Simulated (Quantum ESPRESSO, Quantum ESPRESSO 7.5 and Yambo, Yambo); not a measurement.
# Mg2Si (Fm-3m): G0W0 with Yambo, start to end

Wanted: ground state, empty states, screening and self-energy for Mg2Si (Fm-3m).

Calculated with Quantum ESPRESSO 7.5 and Yambo 5.3.0; PBE and many-body steps on it, plane waves.

This is a report of a sequence of runs, with most program output left out.

## (1) Set-up

The structure is cubic, space group Fm-3m (No. 225). Conventional cell: a = 6.350 Å, b = 6.350 Å, c = 6.350 Å, α = 90.00°, β = 90.00°, γ = 90.00°. Nearest to Mg lie 4 Si at 2.75 Å. Nearest to Si lie 8 Mg at 2.75 Å. Farther neighbours are not listed.

Structure file:

```cif
data_structure
_symmetry_space_group_name_H-M 'Fm-3m'
_symmetry_Int_Tables_number 225
_cell_length_a 6.3500
_cell_length_b 6.3500
_cell_length_c 6.3500
_cell_angle_alpha 90.000
_cell_angle_beta 90.000
_cell_angle_gamma 90.000
_cell_volume 256.05
loop_
_atom_site_label
_atom_site_type_symbol
_atom_site_symmetry_multiplicity
_atom_site_Wyckoff_symbol
_atom_site_fract_x
_atom_site_fract_y
_atom_site_fract_z
_atom_site_occupancy
Mg1 Mg 8 c 0.25000 0.75000 0.75000 1
Si1 Si 4 a 0.00000 0.00000 0.00000 1
```

The cell and positions come from the Crystallography Open Database and are kept as given unless a step says otherwise.

## (2) Ground state

This step: Quantum ESPRESSO 7.5; DFT, PBE, plane waves, norm-conserving pseudopotentials.

The ground-state density comes first.

Contents of pw.in:

```
&control
  calculation = 'scf'
  prefix = 'x'
  outdir = 'o'
  pseudo_dir = 'pseudo'
/
&system
  ibrav = 0
  nat = 3
  ntyp = 2
  ecutwfc = 76.0
  nbnd = 17
  force_symmorphic = .true.
/
&electrons
  conv_thr = 1e-10
  electron_maxstep = 80
  mixing_beta = 0.5
/
ATOMIC_SPECIES
  Mg 24.305 Mg.upf
  Si 28.085 Si.upf
CELL_PARAMETERS angstrom
  -0.0000000000 3.1750000000 3.1750000000
  3.1750000000 -0.0000000000 3.1750000000
  3.1750000000 3.1750000000 -0.0000000000
ATOMIC_POSITIONS crystal
  Mg 0.2500000000 0.2500000000 0.2500000000
  Mg 0.7500000000 0.7500000000 0.7500000000
  Si 0.0000000000 0.0000000000 0.0000000000
K_POINTS automatic
  6 6 6 0 0 0
```

Command:

```console
$ OMP_NUM_THREADS=1 mpirun -n 4 pw.x -nk 4 -in pw.in > pw.out
```

Elapsed: 5.6 s, on 4 MPI ranks of Arm Neoverse V2, shared host; peak memory 0.28 GiB.

Numbers from this step:

```yaml
total_energy: -3348.0865 eV
gap: 0.2028 eV
k_of_the_valence_top: 0, 0, 0
k_of_the_conduction_bottom: 0, -0.5, -0.5
least_direct_gap: 1.861 eV
```

The gap is indirect, with the least direct gap 1.66 eV higher.

## (3) Bands along the symmetry lines

The cheap functional maps the bands first; the places of the edges decide which points the dearer methods must see.

Contents of pw.in:

```
&control
  calculation = 'bands'
  prefix = 'x'
  outdir = 'o'
  pseudo_dir = 'pseudo'
/
&system
  ibrav = 0
  nat = 3
  ntyp = 2
  ecutwfc = 76.0
  nbnd = 18
  force_symmorphic = .true.
/
&electrons
  conv_thr = 1e-9
  electron_maxstep = 80
  diago_full_acc = .true.
  diago_thr_init = 5e-6
/
ATOMIC_SPECIES
  Mg 24.305 Mg.upf
  Si 28.085 Si.upf
CELL_PARAMETERS angstrom
  -0.0000000000 3.1750000000 3.1750000000
  3.1750000000 -0.0000000000 3.1750000000
  3.1750000000 3.1750000000 -0.0000000000
ATOMIC_POSITIONS crystal
  Mg 0.2500000000 0.2500000000 0.2500000000
  Mg 0.7500000000 0.7500000000 0.7500000000
  Si 0.0000000000 0.0000000000 0.0000000000
K_POINTS crystal
  50
  0.00000000 0.00000000 0.00000000 1
  0.06250000 0.00000000 0.06250000 1
  0.12500000 0.00000000 0.12500000 1
  0.18750000 0.00000000 0.18750000 1
  0.25000000 0.00000000 0.25000000 1
  0.31250000 0.00000000 0.31250000 1
  0.37500000 0.00000000 0.37500000 1
  0.43750000 0.00000000 0.43750000 1
  0.50000000 0.00000000 0.50000000 1
  0.51562500 0.03125000 0.51562500 1
  0.53125000 0.06250000 0.53125000 1
  0.54687500 0.09375000 0.54687500 1
  0.56250000 0.12500000 0.56250000 1
  0.57812500 0.15625000 0.57812500 1
  0.59375000 0.18750000 0.59375000 1
  0.60937500 0.21875000 0.60937500 1
  0.62500000 0.25000000 0.62500000 1
  0.37500000 0.37500000 0.75000000 1
  0.32812500 0.32812500 0.65625000 1
  0.28125000 0.28125000 0.56250000 1
  0.23437500 0.23437500 0.46875000 1
  0.18750000 0.18750000 0.37500000 1
  0.14062500 0.14062500 0.28125000 1
  0.09375000 0.09375000 0.18750000 1
  0.04687500 0.04687500 0.09375000 1
  0.00000000 0.00000000 0.00000000 1
  0.06250000 0.06250000 0.06250000 1
  0.12500000 0.12500000 0.12500000 1
  0.18750000 0.18750000 0.18750000 1
  0.25000000 0.25000000 0.25000000 1
  0.31250000 0.31250000 0.31250000 1
  0.37500000 0.37500000 0.37500000 1
  0.43750000 0.43750000 0.43750000 1
  0.50000000 0.50000000 0.50000000 1
  0.50000000 0.46875000 0.53125000 1
  0.50000000 0.43750000 0.56250000 1
  0.50000000 0.40625000 0.59375000 1
  0.50000000 0.37500000 0.62500000 1
  0.50000000 0.34375000 0.65625000 1
  0.50000000 0.31250000 0.68750000 1
  0.50000000 0.28125000 0.71875000 1
  0.50000000 0.25000000 0.75000000 1
  0.50000000 0.21875000 0.71875000 1
  0.50000000 0.18750000 0.68750000 1
  0.50000000 0.15625000 0.65625000 1
  0.50000000 0.12500000 0.62500000 1
  0.50000000 0.09375000 0.59375000 1
  0.50000000 0.06250000 0.56250000 1
  0.50000000 0.03125000 0.53125000 1
  0.50000000 0.00000000 0.50000000 1
```

Elapsed: 5 s, on 4 MPI ranks; peak memory 0.24 GiB; 20 s of CPU time.

Numbers from this step:

```
gap                        : 0.2027 eV
k of the valence top       : 0, 0, 0
k of the conduction bottom : 0.5, 0, 0.5
least direct gap           : 1.861 eV
```

The gap is 0.203 eV, as in the run before at this level.

Electronic bands along the path, in eV, zero at the top of the highest filled band:

```
    point  band 9  band 10  band 11  band 12  band 13  band 14  band 15  band 16
        Γ   -9.12     0.00     0.00     0.00     1.86     2.56     2.56     2.56
  halfway   -8.39    -2.42    -1.26    -1.26     1.22     1.79     4.80     4.80
        X   -7.13    -4.44    -1.95    -1.95     0.20     0.41     7.94     7.94
  halfway   -7.12    -4.33    -2.60    -1.87     0.39     1.26     7.04     7.29
        U   -7.15    -4.01    -3.44    -1.63     0.70     2.98     5.86     6.08
jump to K   -7.15    -4.01    -3.44    -1.63     0.70     2.98     5.86     6.08
  halfway   -8.32    -2.90    -1.97    -0.39     2.37     3.38     3.46     3.79
        Γ   -9.12     0.00     0.00     0.00     1.86     2.56     2.56     2.56
  halfway   -8.58    -2.79    -0.43    -0.43     1.65     3.02     3.02     4.82
        L   -7.69    -4.76    -0.70    -0.70     1.25     2.55     2.55     5.01
  halfway   -7.43    -4.38    -2.49    -1.47     2.16     2.40     4.51     5.07
        W   -7.08    -3.60    -3.60    -2.66     2.67     3.57     3.57     3.90
  halfway   -7.11    -4.23    -2.66    -2.37     1.17     1.50     5.87     6.01
        X   -7.13    -4.44    -1.95    -1.95     0.20     0.41     7.94     7.94
```

## (4) Empty states on the mesh, 4×4×4 mesh, 586 bands

The sums over transitions need many empty states on a uniform mesh; this step solves for them.

Contents of pw.in:

```
&control
  calculation = 'nscf'
  prefix = 'x'
  outdir = 'o'
  pseudo_dir = 'pseudo'
/
&system
  ibrav = 0
  nat = 3
  ntyp = 2
  ecutwfc = 76.0
  nbnd = 586
  force_symmorphic = .true.
/
&electrons
  conv_thr = 1e-9
  electron_maxstep = 80
  diago_full_acc = .true.
  diago_thr_init = 5e-6
/
ATOMIC_SPECIES
  Mg 24.305 Mg.upf
  Si 28.085 Si.upf
CELL_PARAMETERS angstrom
  -0.0000000000 3.1750000000 3.1750000000
  3.1750000000 -0.0000000000 3.1750000000
  3.1750000000 3.1750000000 -0.0000000000
ATOMIC_POSITIONS crystal
  Mg 0.2500000000 0.2500000000 0.2500000000
  Mg 0.7500000000 0.7500000000 0.7500000000
  Si 0.0000000000 0.0000000000 0.0000000000
K_POINTS automatic
  4 4 4 0 0 0
```

It took 1.7 min on 4 MPI ranks; peak memory 1.3 GiB.

This step gave:

* gap: 0.2027 eV
* k of the valence top: 0, 0, 0
* k of the conduction bottom: 0, -0.5, -0.5
* least direct gap: 1.861 eV
* k points computed: 8
* lowest point of the top converged band, above the valence top: 236.3109 eV

On this mesh the gap is 0.203 eV.

## (5) Conversion and set-up

This step: Yambo 5.3.0; conversion and set-up on PBE, plane waves, norm-conserving pseudopotentials.

The states are converted to the many-body program's format and the q mesh is built.

Command:

```console
$ (cd o/x.save; p2y > p2y.log; mv SAVE ../..); yambo > setup.log
```

## (6) Screening and self-energy, 4×4×4 mesh, 246 bands, screening to 217.7 eV

Now the one-shot GW correction: screening in the RPA, then the self-energy of the levels asked for.

This step: G0W0 on PBE, plane waves, norm-conserving pseudopotentials.

Contents of gw2.in:

```
HF_and_locXC
gw0
dyson
ppa
em1d
rim_cut
RandQpts= 1000000
RandGvec= 1 RL
EXXRLvcs= 76 Ry
VXCRLvcs= 304 Ry
Chimod= "HARTREE"
% BndsRnXp
 1 | 246 |
%
NGsBlkXp= 16 Ry
% LongDrXp
 1 | 1 | 1 |
%
% GbndRnge
 1 | 246 |
%
DysSolver= "n"
ExtendOut
PPAPntXp= 27.21138 eV
% QPkrange
 1 | 1 | 11 | 14 |
 7 | 7 | 11 | 14 |
%
```

Command:

```console
$ OMP_NUM_THREADS=1 mpirun -n 4 yambo -F gw2.in -J gw2 -C gw2 > gw2.log
```

Numbers from this step:

| Item | Value |
| --- | --- |
| G0W0 gap on the points computed | 0.6682 eV |
| starting gap on the mesh | 0.2027 eV |
| k of the valence top | 0, 0, 0 |
| k of the conduction bottom | 0, -0.5, -0.5 |
| least direct G0W0 gap on the computed points | 2.363 eV |
| Z at the valence top | 0.7609 |
| Z at the conduction bottom | 0.7825 |

The gap on the mesh goes from 0.20 eV to 0.67 eV, a correction of +0.47 eV.

Limits: finite bands, cutoff and mesh; coarse k mesh. v1 is the top filled band, c1 the lowest empty one. Levels before and after the correction, in eV, zero at the valence-band top of each column:

```
           conduction bottom  valence top
Kohn-Sham               0.20         0.00
     G0W0               0.67         0.00
```

```
                         level  energy (eV)
Kohn-Sham              Γ v2-v1        0.000
Kohn-Sham                 Γ c1        1.861
Kohn-Sham                 Γ c2        2.564
Kohn-Sham  (0 -0.5 -0.5) v2-v1       -1.947
Kohn-Sham     (0 -0.5 -0.5) c1        0.203
Kohn-Sham     (0 -0.5 -0.5) c2        0.407
     G0W0              Γ v2-v1        0.000
     G0W0                 Γ c1        2.363
     G0W0                 Γ c2        3.304
     G0W0  (0 -0.5 -0.5) v2-v1       -1.943
     G0W0     (0 -0.5 -0.5) c1        0.668
     G0W0     (0 -0.5 -0.5) c2        1.036
```

## (7) Where the time went

Times are wall times on the hardware named with each run. The host was busy with other work, so they are no guide to cost.

```
                          step     time  memory (GiB)
                  ground state    5.6 s          0.28
bands along the symmetry lines      5 s          0.24
      empty states on the mesh  1.7 min           1.3
```

## (8) Summary of results

```yaml
pbe_gap: 0.20 eV, indirect
g0w0_gap_on_the_mesh: 0.67 eV
gw_settings: 4×4×4 mesh, 246 bands, screening to 217.7 eV, Godby-Needs plasmon pole
known_limits: not at the basis limit; coarse k mesh
```

What this shows: G0W0 moves the gap on the mesh from 0.20 eV to 0.67 eV (+0.47 eV), with Z of 0.76 and 0.78 at the edges. Only 2 of the mesh's irreducible points were corrected, so a valley elsewhere could overtake. The dearest step here is «screening and self-energy». Bands and cutoff are finite, so the gap is not at the basis limit. The miss can reach some tenths of an eV and take either sign; the mesh is an error of its own. In the G0W0 run levels were corrected at 2 k points alone, so a gap called «on the mesh» is the least over those, and an edge elsewhere would be missed. The 4×4×4 mesh is coarse for this cell, which bears on the long-range parts of exchange and screening.

[Paths, hosts, dates, memory and timing lines, banners, echoed tables and standing remarks are left out of the program output.]

[Logs are printed without paths, hosts, clocks, repeated set-up lines and the standing remarks that a program may print on its own settings, such as how far it seeks lower states.]

[Runs of the session that timed out or met a known fault of the program may be left out.]

[Hosts, paths, dates, database ids (printed as entryN), source tags and the programs' standing remarks are cut or masked in the printed files.]
